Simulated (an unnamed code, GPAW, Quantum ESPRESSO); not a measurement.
# Angle-resolved view of bilayer P, part 6 of 9

Wanted: the bands by layer, the work function or ionisation potential, and valence spectra of bilayer P.

unnamed code, Quantum ESPRESSO 7.5 and GPAW 26.7.0; DFT, LDA, plane-wave PAW, default files, scalar-relativistic (the session's first sound run).

So far, work function, upper face (eV): step 3 (relaxing the atoms, LDA) 4.73; step 4 (layer-resolved bands, DOS and potential, LDA) 4.59; step 6 (Quantum ESPRESSO: planar potential) 4.59.

**8. Quantum ESPRESSO: bands**

Level of this step: DFT, LDA, plane waves, ultrasoft GBRV pseudopotentials, scalar-relativistic (Quantum ESPRESSO).

The bands are solved at chosen points on the fixed potential, and their plane-wave coefficients give each state's share by layer.

Input file bands.in:

```
&control
  calculation = 'bands'
  prefix = 'pes'
  outdir = './tmp'
  pseudo_dir = './pp'
  verbosity = 'high'
/
&system
  ibrav = 0
  nat = 8
  ntyp = 1
  ecutwfc = 40.0
  ecutrho = 200.0
  occupations = 'smearing'
  nbnd = 30
  smearing = 'fd'
  degauss = 0.00147
/
&electrons
  conv_thr = 4.8e-08
  mixing_beta = 0.3
  electron_maxstep = 120
  mixing_mode = 'local-TF'
  diago_full_acc = .true.
/
ATOMIC_SPECIES
P 30.9738 p_lda_v1.5.uspp.F.UPF
CELL_PARAMETERS angstrom
 4.379300000 0.000000000 0.000000000
 0.000000000 3.316400000 0.000000000
 0.000000000 0.000000000 22.372768160
ATOMIC_POSITIONS crystal
P 0.417941988 0.500000000 0.654128838
P 0.082058012 -0.000000000 0.654128838
P 0.919263879 0.000000000 0.559947256
P 0.580736121 0.500000000 0.559947256
P 0.419263879 0.000000000 0.440052744
P 0.080736121 0.500000000 0.440052744
P 0.917941988 0.500000000 0.345871162
P 0.582058012 -0.000000000 0.345871162
K_POINTS crystal
48
 0.50000000 0.00000000 0.00000000 1
 0.45000000 0.00000000 0.00000000 1
 0.40000000 0.00000000 0.00000000 1
 0.35000000 0.00000000 0.00000000 1
 0.30000000 0.00000000 0.00000000 1
 0.25000000 0.00000000 0.00000000 1
 ! [... 40 more points ...]
 0.50000000 0.07142857 0.00000000 1
 0.50000000 0.03571429 0.00000000 1
```

Run with:

```bash
> OMP_NUM_THREADS=1 mpirun -n 4 pw.x -nk 4 -in bands.in > bands.out
```

Log:

```text
[banner, memory and clock lines left out]
Program PWSCF v.7.5 starts

          URL

     Atomic positions and unit cell read from directory:
     ./tmp/pes.save/

     Message from routine setup:
     using ibrav=0 with symmetry is DISCOURAGED, use correct ibrav instead

     G-vector sticks info

     bravais-lattice index     =            0
     lattice parameter (alat)  =       8.2757  a.u.
     unit-cell volume          =    2192.7440 (a.u.)^3
     number of atoms/cell      =            8
     number of atomic types    =            1
     number of electrons       =        40.00
     number of Kohn-Sham states=           30
     kinetic-energy cutoff     =      40.0000  Ry
     charge density cutoff     =     200.0000  Ry
     Exchange-correlation=  SLA  PZ   NOGX NOGC
                           (   1   1   0   0   0   0   0)

     celldm(1)=   8.275678  celldm(2)=   0.000000  celldm(3)=   0.000000
     celldm(4)=   0.000000  celldm(5)=   0.000000  celldm(6)=   0.000000

     crystal axes: (cart. coord. in units of alat)
               a(1) = (   1.000000   0.000000   0.000000 )
               a(2) = (   0.000000   0.757290   0.000000 )
               a(3) = (   0.000000   0.000000   5.108754 )

     reciprocal axes: (cart. coord. in units 2 pi/alat)
               b(1) = (  1.000000  0.000000  0.000000 )
               b(2) = (  0.000000  1.320498  0.000000 )
               b(3) = (  0.000000  0.000000  0.195742 )

     PseudoPot. # 1 for P  read from file:
     ./pp/p_lda_v1.5.uspp.F.UPF
     Pseudo is Ultrasoft + core correction, Zval =  5.0
     Generated by new atomic code, or converted to UPF format
     Using radial grid of  903 points,  6 beta functions with:
                l(1) =   0
                l(2) =   0
                l(3) =   1
                l(4) =   1
                l(5) =   2
                l(6) =   2
     Q(r) pseudized with  8 coefficients,  rinner =    1.300   1.300   1.300
                                                       1.300   1.300

     atomic species   valence    mass     pseudopotential
     P                 5.00    30.97380     P ( 1.00)

      8 Sym. Ops., with inversion, found ( 6 have fractional translation)

                                    s                        frac. trans.

      isym =  1     identity

 cryst.   s( 1) = (     1          0          0      )
                  (     0          1          0      )
                  (     0          0          1      )

 cart.    s( 1) = (  1.0000000  0.0000000  0.0000000 )
                  (  0.0000000  1.0000000  0.0000000 )
                  (  0.0000000  0.0000000  1.0000000 )

      isym =  2     180 deg rotation - cart. axis [0,0,1]

 cryst.   s( 2) = (    -1          0          0      )    f =(  0.5000000 )
                  (     0         -1          0      )       (  0.5000000 )
                  (     0          0          1      )       (  0.0000000 )

 cart.    s( 2) = ( -1.0000000  0.0000000  0.0000000 )    f =(  0.5000000 )
                  (  0.0000000 -1.0000000  0.0000000 )       (  0.3786450 )
                  (  0.0000000  0.0000000  1.0000000 )       (  0.0000000 )

      isym =  3     180 deg rotation - cart. axis [0,1,0]

 cryst.   s( 3) = (    -1          0          0      )    f =(  0.0000000 )
                  (     0          1          0      )       (  0.5000000 )
                  (     0          0         -1      )       (  0.0000000 )

 cart.    s( 3) = ( -1.0000000  0.0000000  0.0000000 )    f =(  0.0000000 )
                  (  0.0000000  1.0000000  0.0000000 )       (  0.3786450 )
                  (  0.0000000  0.0000000 -1.0000000 )       (  0.0000000 )

      isym =  4     180 deg rotation - cart. axis [1,0,0]

 cryst.   s( 4) = (     1          0          0      )    f =( -0.5000000 )
                  (     0         -1          0      )       (  0.0000000 )
                  (     0          0         -1      )       (  0.0000000 )

 cart.    s( 4) = (  1.0000000  0.0000000  0.0000000 )    f =( -0.5000000 )
                  (  0.0000000 -1.0000000  0.0000000 )       (  0.0000000 )
                  (  0.0000000  0.0000000 -1.0000000 )       (  0.0000000 )

      isym =  5     inversion

 cryst.   s( 5) = (    -1          0          0      )    f =(  0.0000000 )
                  (     0         -1          0      )       (  0.5000000 )
                  (     0          0         -1      )       (  0.0000000 )

 cart.    s( 5) = ( -1.0000000  0.0000000  0.0000000 )    f =(  0.0000000 )
                  (  0.0000000 -1.0000000  0.0000000 )       (  0.3786450 )
                  (  0.0000000  0.0000000 -1.0000000 )       (  0.0000000 )

      isym =  6     inv. 180 deg rotation - cart. axis [0,0,1]

 cryst.   s( 6) = (     1          0          0      )    f =( -0.5000000 )
                  (     0          1          0      )       (  0.0000000 )
                  (     0          0         -1      )       (  0.0000000 )

 cart.    s( 6) = (  1.0000000  0.0000000  0.0000000 )    f =( -0.5000000 )
                  (  0.0000000  1.0000000  0.0000000 )       (  0.0000000 )
                  (  0.0000000  0.0000000 -1.0000000 )       (  0.0000000 )

      isym =  7     inv. 180 deg rotation - cart. axis [0,1,0]

 cryst.   s( 7) = (     1          0          0      )
                  (     0         -1          0      )
                  (     0          0          1      )

 cart.    s( 7) = (  1.0000000  0.0000000  0.0000000 )
                  (  0.0000000 -1.0000000  0.0000000 )
                  (  0.0000000  0.0000000  1.0000000 )

      isym =  8     inv. 180 deg rotation - cart. axis [1,0,0]

 cryst.   s( 8) = (    -1          0          0      )    f =(  0.5000000 )
                  (     0          1          0      )       (  0.5000000 )
                  (     0          0          1      )       (  0.0000000 )

 cart.    s( 8) = ( -1.0000000  0.0000000  0.0000000 )    f =(  0.5000000 )
                  (  0.0000000  1.0000000  0.0000000 )       (  0.3786450 )
                  (  0.0000000  0.0000000  1.0000000 )       (  0.0000000 )

   Cartesian axes

     site n.     atom                  positions (alat units)
         1        P      tau(   1) = (   0.4179420   0.3786450   3.3417836  )
         2        P      tau(   2) = (   0.0820580   0.0000000   3.3417836  )
         3        P      tau(   3) = (   0.9192639   0.0000000   2.8606330  )
         4        P      tau(   4) = (   0.5807361   0.3786450   2.8606330  )
         5        P      tau(   5) = (   0.4192639   0.0000000   2.2481214  )
         6        P      tau(   6) = (   0.0807361   0.3786450   2.2481214  )
         7        P      tau(   7) = (   0.9179420   0.3786450   1.7669708  )
[...]
k(   15) = (   0.0000000   0.1886426   0.0000000), wk =   0.0416667
        k(   16) = (   0.0000000   0.2358032   0.0000000), wk =   0.0416667
[...]
cryst. coord.
[...]
k(   41) = (   0.5000000   0.2857143   0.0000000), wk =   0.0416667
        k(   42) = (   0.5000000   0.2500000   0.0000000), wk =   0.0416667
        k(   43) = (   0.5000000   0.2142857   0.0000000), wk =   0.0416667
        k(   44) = (   0.5000000   0.1785714   0.0000000), wk =   0.0416667
        k(   45) = (   0.5000000   0.1428571   0.0000000), wk =   0.0416667
        k(   46) = (   0.5000000   0.1071429   0.0000000), wk =   0.0416667
        k(   47) = (   0.5000000   0.0714286   0.0000000), wk =   0.0416667
        k(   48) = (   0.5000000   0.0357143   0.0000000), wk =   0.0416667

     Dense  grid:   104675 G-vectors     FFT dimensions: (  40,  30, 192)

     Smooth grid:    75031 G-vectors     FFT dimensions: (  36,  30, 180)

     The potential is recalculated from file :
     ./tmp/pes.save/charge-density

     negative rho (up, down):  3.494E-04 0.000E+00
     Starting wfcs are   32 randomized atomic wfcs

     Band Structure Calculation
     Davidson diagonalization with overlap

     Computing kpt #:     1  of    12 on this pool

     Computing kpt #:     2  of    12 on this pool

     Computing kpt #:     3  of    12 on this pool

     Computing kpt #:     4  of    12 on this pool
     c_bands:  1 eigenvalues not converged

     Computing kpt #:     5  of    12 on this pool

     Computing kpt #:     6  of    12 on this pool

     Computing kpt #:     7  of    12 on this pool

     Computing kpt #:     8  of    12 on this pool

     Computing kpt #:     9  of    12 on this pool

     Computing kpt #:    10  of    12 on this pool

     Computing kpt #:    11  of    12 on this pool

     Computing kpt #:    12  of    12 on this pool

     ethr =  1.20E-10,  avg # of iterations = 91.1

     End of band structure calculation

          k = 0.5000 0.0000 0.0000 (  9352 PWs)   bands (ev):

   -13.6103 -13.6103 -13.4566 -13.4566  -8.6573  -8.6573  -7.8376  -7.8376
    -3.5424  -3.5424  -2.3152  -2.3152  -2.2336  -2.2336  -1.8834  -1.8834
    -0.6793  -0.6793  -0.2910  -0.2910   2.2669   2.2669   2.4193   2.4193
     3.4523   3.4523   3.9303   3.9303   3.9347   3.9347

          k = 0.4500 0.0000 0.0000 (  9342 PWs)   bands (ev):

   -13.8462 -13.6672 -13.3520 -13.2549  -8.8607  -8.4199  -8.0661  -7.5629
    -3.8092  -3.2538  -2.4820  -2.3731  -2.1623  -2.1383  -2.1076  -1.6616
    -1.0248  -0.7036  -0.2786   0.0476   2.1413   2.3231   2.3692   2.4050
     3.3360   3.5676   3.7470   3.8171   4.0802   4.1495

          k = 0.4000 0.0000 0.0000 (  9360 PWs)   bands (ev):

   -14.0683 -13.8615 -13.0953 -13.0576  -9.0101  -8.3579  -8.0400  -7.2625
    -4.0459  -2.9628  -2.6450  -2.5063  -2.4398  -1.9891  -1.9712  -1.7705
    -1.0968  -1.0590   0.0307   0.2963   2.0160   2.2292   2.2627   2.4052
     3.2671   3.5084   3.5336   3.9433   4.1916   4.4122

          k = 0.3500 0.0000 0.0000 (  9356 PWs)   bands (ev):

   -14.2705 -14.0432 -12.8767 -12.8385  -9.0970  -8.5061  -7.7257  -6.9484
    -4.2451  -2.8447  -2.7974  -2.6351  -2.5623  -2.1693  -1.8850  -1.8130
    -1.4633  -0.8058   0.2072   0.3724   1.9514   2.1271   2.1525   2.3710
     3.2250   3.2529   3.4612   4.0226   4.1988   4.5682

          k = 0.3000 0.0000 0.0000 (  9369 PWs)   bands (ev):

   -14.4500 -14.2071 -12.7213 -12.5913  -9.1167  -8.6307  -7.3591  -6.6371
    -4.3963  -3.1037  -2.9355  -2.7545  -2.6116  -2.4331  -1.7983  -1.6828
    -1.6696  -0.5015   0.1741   0.2349   1.8909   2.1414   2.1629   2.3038
     2.9214   3.2926   3.4233   3.7028   4.5036   4.7872

          k = 0.2500 0.0000 0.0000 (  9389 PWs)   bands (ev):

   -14.6048 -14.3501 -12.5976 -12.3638  -9.0702  -8.7122  -6.9638  -6.3548
[...]
2.6194   3.3655   3.3799   3.4256   4.8405   5.0086

          k = 0.2000 0.0000 0.0000 (  9403 PWs)   bands (ev):

[...]
2.5680   3.0246   3.4622   3.5028   5.0970   5.1968

          k = 0.1500 0.0000 0.0000 (  9407 PWs)   bands (ev):

[...]
2.6875   2.7914   3.5203   3.6428   5.0084   5.2841

          k = 0.1000 0.0000 0.0000 (  9397 PWs)   bands (ev):

[...]
2.7684   2.9714   3.5828   3.7752   4.8975   5.1806

          k = 0.0500 0.0000 0.0000 (  9417 PWs)   bands (ev):

[...]
2.8356   3.0861   3.6308   3.8716   4.8224   5.1146

          k = 0.0000 0.0000 0.0000 (  9433 PWs)   bands (ev):

[...]
2.8577   3.1252   3.6488   3.9071   4.7965   5.0918

          k = 0.0000 0.0472 0.0000 (  9421 PWs)   bands (ev):

[...]
2.9809   3.2525   3.5429   3.8170   4.8172   5.1087

          k = 0.0000 0.0943 0.0000 (  9411 PWs)   bands (ev):

[...]
3.2726   3.3220   3.5736   3.5882   4.8706   5.1587

          k = 0.0000 0.1415 0.0000 (  9389 PWs)   bands (ev):

[...]
2.9624   3.2348   3.8020   4.0169   4.9371   5.2402

          k = 0.0000 0.1886 0.0000 (  9383 PWs)   bands (ev):

[...]
3.2638   3.6189   4.2600   4.3584   4.8964   5.2400

          k = 0.0000 0.2358 0.0000 (  9389 PWs)   bands (ev):

[...]
4.0316   4.2427   4.2775   4.4362   4.5207   5.2770

[...]
k = 0.5000 0.3773 0.0000 (  9344 PWs)   bands (ev):

[...]
4.0333   4.0333   4.5832   4.5832   5.7370   5.7370

          k = 0.5000 0.3301 0.0000 (  9330 PWs)   bands (ev):

[...]
4.0341   4.0341   4.7796   4.7796   5.6905   5.6905

          k = 0.5000 0.2830 0.0000 (  9322 PWs)   bands (ev):

[...]
3.9909   3.9909   4.9019   4.9019   5.4710   5.4710

          k = 0.5000 0.2358 0.0000 (  9340 PWs)   bands (ev):

[...]
3.8540   3.8540   4.8122   4.8122   5.0385   5.0385

          k = 0.5000 0.1886 0.0000 (  9348 PWs)   bands (ev):

[...]
3.6200   3.6200   4.3569   4.3569   4.6460   4.6460

          k = 0.5000 0.1415 0.0000 (  9364 PWs)   bands (ev):

[...]
-3.6233  -3.6233  -3.2800  -3.2800  -3.2560  -3.2560  -1.7991  -1.7991
    -0.3752  -0.3752  -0.2583  -0.2583   2.6915   2.6915   2.9660   2.9660
     3.4707   3.4707   3.9291   3.9291   4.4038   4.4038

          k = 0.5000 0.0943 0.0000 (  9368 PWs)   bands (ev):

   -13.5524 -13.5524 -13.3991 -13.3991  -8.6209  -8.6209  -7.8122  -7.8122
    -3.5269  -3.5269  -2.8901  -2.8901  -2.7917  -2.7917  -1.8222  -1.8222
    -0.4296  -0.4296  -0.2297  -0.2297   2.4941   2.4941   2.6976   2.6976
     3.5047   3.5047   3.7132   3.7132   4.2324   4.2324

          k = 0.5000 0.0472 0.0000 (  9354 PWs)   bands (ev):

   -13.5958 -13.5958 -13.4422 -13.4422  -8.6480  -8.6480  -7.8309  -7.8309
    -3.5360  -3.5360  -2.4903  -2.4903  -2.4028  -2.4028  -1.8555  -1.8555
    -0.5882  -0.5882  -0.2581  -0.2581   2.3291   2.3291   2.4911   2.4911
     3.4739   3.4739   3.7815   3.7815   4.0832   4.0832

     XML data file, pseudopotentials, collected wavefunctions

```

A(k,E), total over k along the path and E. Zero: Fermi level.

Values in eV⁻¹, 12 rows by 16 columns, each cell a mean:
```
3.1 3.5 2.7 2.8 3.0 1.8 3.2 1.6 1.4 2.8 4.1 3.3 1.3 3.1 4.3 3.4
3.8 3.7 3.4 1.8 2.0 2.2 3.9 3.1 3.0 2.4 1.5 1.3 1.7 0.9 1.9 4.3
0.5 1.2 2.3 3.8 2.4 1.8 1.6 5.0 4.4 2.2 0.1 0.1 0.1 0.1 0.1 0.2
0.3 0.7 0.9 1.0 1.2 1.1 1.0 0.2 0.2 0.1 0.0 0.0 0.0 0.1 0.1 0.1
2.0 2.3 1.6 1.1 1.3 1.6 0.8 0.1 0.1 0.2 0.2 0.2 1.0 1.5 3.3 3.3
2.1 0.9 3.2 2.0 1.3 1.4 2.6 1.5 2.0 3.5 4.2 4.1 1.7 1.6 1.2 1.2
4.3 3.3 1.4 2.6 2.9 1.8 2.4 4.3 3.1 0.7 0.2 0.3 2.2 3.0 2.1 3.5
2.7 4.6 2.1 0.9 0.7 1.3 2.3 3.1 3.8 2.0 0.1 0.1 1.7 1.7 0.8 3.0
1.8 0.8 3.1 3.5 3.2 1.9 1.0 0.2 0.2 2.4 2.2 1.8 2.2 1.0 4.1 2.5
0.2 1.0 1.7 2.2 3.5 3.1 2.9 4.2 4.4 2.8 4.2 4.2 0.6 1.0 1.9 0.1
0.0 0.1 0.5 1.3 1.5 2.9 1.4 0.2 0.2 1.5 2.5 2.9 2.8 3.3 0.2 0.0
0.0 0.8 1.9 1.2 0.8 0.7 0.8 0.0 0.0 0.1 0.1 0.1 1.6 0.3 0.0 0.0
```
Columns: k along the path (Å⁻¹) from 0 to 3.33; rows upwards: E (eV) from -7.7 to 2.63.

Peaks of A(k,E) at the labelled points: for each region the eleven nearest the zero at most, each over 6 % of that point's highest, and the highest may be left out; weight and spread sum the levels within three half widths or 0.3 eV, so near peaks share levels. Peaks of the spectral function, the first 40 of 97 rows:

```
point  weight on  E (eV)  A (1/eV)  weight near the peak  rms spread of levels (eV)
    X      total   -4.62      12.7                     2                          0
    X      total   -3.38     16.65                     4                      0.041
    X      total   -3.32     16.61                     4                      0.041
    X      total   -2.96     13.16                     2                          0
    X      total   -1.76     12.72                     2                          0
    X      total   -1.36     12.89                     2                          0
    X      total     1.2     13.92                     4                      0.076
    X      total    1.34     13.95                     4                      0.076
    X      total    2.38     13.06                     2                          0
    X        top   -4.62     4.117                 0.648                          0
    X        top   -3.32     6.343                  1.37                       0.04
    X        top   -2.96      4.69                 0.713                          0
    X        top   -1.76     5.106                 0.805                          0
    X        top   -1.36      4.34                 0.671                          0
    X        top     1.2     3.382                 1.262                      0.073
    X        top    1.34     5.415                 1.262                      0.073
    X        top    2.38     3.669                 0.558                          0
    X     middle   -4.62     4.599                 0.725                          0
    X     middle   -3.38      7.31                 1.381                      0.034
    X     middle   -2.96      3.95                   0.6                          0
    X     middle   -1.76     2.795                 0.434                          0
    X     middle   -1.36     4.574                 0.714                          0
    X     middle     1.2     7.572                 1.566                      0.067
    X     middle    1.34     3.329                 1.566                      0.067
    X     middle    2.38     6.168                 0.953                          0
    Γ      total   -2.68     7.815                     2                      0.052
    Γ      total   -2.34     7.732                     2                      0.055
    Γ      total   -2.24     7.614                     2                      0.055
    Γ      total    -1.3     6.431                     1                          0
    Γ      total    0.06     6.766                     2                       0.13
    Γ      total    0.34     9.058                     3                      0.142
    Γ      total    0.38     9.044                     2                      0.035
    Γ      total    0.88     12.78                     2                      0.002
    Γ      total    1.78     6.638                     2                      0.134
    Γ      total    2.06     6.546                     2                      0.134
    Γ      total    2.58     6.681                     2                      0.129
    Γ        top   -2.78     2.688                 0.686                      0.052
    Γ        top   -2.68     2.634                 0.686                      0.052
    Γ        top   -2.34     2.332                 0.583                      0.055
    Γ        top   -2.24      2.17                 0.583                      0.055
```

Levels are drawn here with a half width of 0.05 eV, so heights of A(k,E) don't compare between steps with other widths.

(Continued in part 7 of 9.)

[Logs are printed without paths, hosts, clocks, repeated set-up lines and the standing remarks that a program may print on its own settings, such as how far it seeks lower states.]

[Hosts, paths, dates, database ids (printed as entryN), source tags and the programs' standing remarks are cut or masked in the printed files.]

[Maps of the electrostatic potential energy from the unnamed code leave out the sawtooth potential of an applied field or a dipole correction, so their vacuum need not be flat; work functions include it.]
